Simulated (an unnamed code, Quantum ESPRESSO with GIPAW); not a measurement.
# Working through the 13C shielding tensor of CSO

A GIPAW calculation (PBEsol, plane-wave PAW, Quantum ESPRESSO with GIPAW in a patched development version; no macroscopic shape term) gives this shielding tensor, in ppm and Cartesian axes, for one C site of CSO (atom 3; COS; site symmetry m):

```
     99.57        0.00      195.37
      0.00     -120.99        0.00
    195.66        0.00       52.17
```

The cell is the Cm form of a database entry, static and at 0 K.

Reference lines, from the same functional and files: 13C: δ = (162.2 − σ), zero at TMS, fitted to 6 measured values, from C, KHCO3, Li2CO3, MgCO3, Na2CO3 and SiC, with a scatter of 0.77 ppm r.m.s., on σ without the shape term. Kinds of site that fitted badly were split off after the misses were seen, so the scatter is that of the points kept.

**Task.** Find the isotropic shielding, the principal values, span and skew, and the reduced anisotropy and asymmetry, and turn them into shifts.

1. The isotropic value is a third of the trace: (99.57 − 120.99 + 52.17) / 3 = 10.3 ppm.

2. Line positions depend to first order on the symmetric part alone, (σ + σᵀ)/2. The antisymmetric part, at most 0.1 ppm here, drops out. Less the isotropic value, the symmetric part is

```
     89.32        0.00      195.52
      0.00     -131.24        0.00
    195.52        0.00       41.92
```

3. For this traceless matrix D, let p = tr(D²)/6 = 17235 and q = det(D)/2 = 2262697. With φ = arccos(q / p^(3/2)) / 3 = 0.01°, the eigenvalues are 2√p cos(φ + 120°·m): 262.6, -131.2 and -131.3. So σ11 = -121.1, σ22 = -121.0 and σ33 = 272.8 ppm.

4. Span Ω = σ33 − σ11 = 393.9 ppm. Skew κ = 3(σ_iso − σ22)/Ω = 1.00.

5. In the Haeberlen order, zz is the value farthest from σ_iso (272.8), yy the nearest (-121.0). The reduced anisotropy is σ_zz − σ_iso = 262.6 ppm and η = (σ_yy − σ_xx)/(σ_zz − σ_iso) = 0.00.

6. On the shift scale δ = (162.2 − σ): δ_iso = 152.0 ppm, δ11 = 283.3, δ22 = 283.2, δ33 = -110.6 ppm. From the shielding alone, a static powder pattern of a rigid site has its edges at δ11 and δ33 and its peak at δ22. The line's scatter, 0.77 ppm, is the least error to expect on δ_iso.

Wall times in the study that this comes from, which may hold more runs than are used here (PBEsol, CSO, 3 atoms, k-mesh 4×4×4, cutoff 55 Ry), all on 4 MPI ranks of AMD EPYC 9R45 (Zen 5), shared host:

| program | run | wall time |
| --- | --- | --- |
| Quantum ESPRESSO's pw.x | SCF | 17 s |
| Quantum ESPRESSO's gipaw.x | NMR shieldings | 33 s |

Each time is that of one step. Some steps read the files of earlier runs, which need not all be listed here.

[Banner, clock, file and message-heading lines were taken out of the pw.x and gipaw.x logs.]

[Logs are printed without paths, hosts, clocks, repeated set-up lines and the standing remarks that a program may print on its own settings, such as how far it seeks lower states.]

[Hosts, paths, dates, database ids (printed as entryN), source tags and the programs' standing remarks are cut or masked in the printed files.]

[This study's Quantum ESPRESSO runs used a patched development version (8.0dev).]
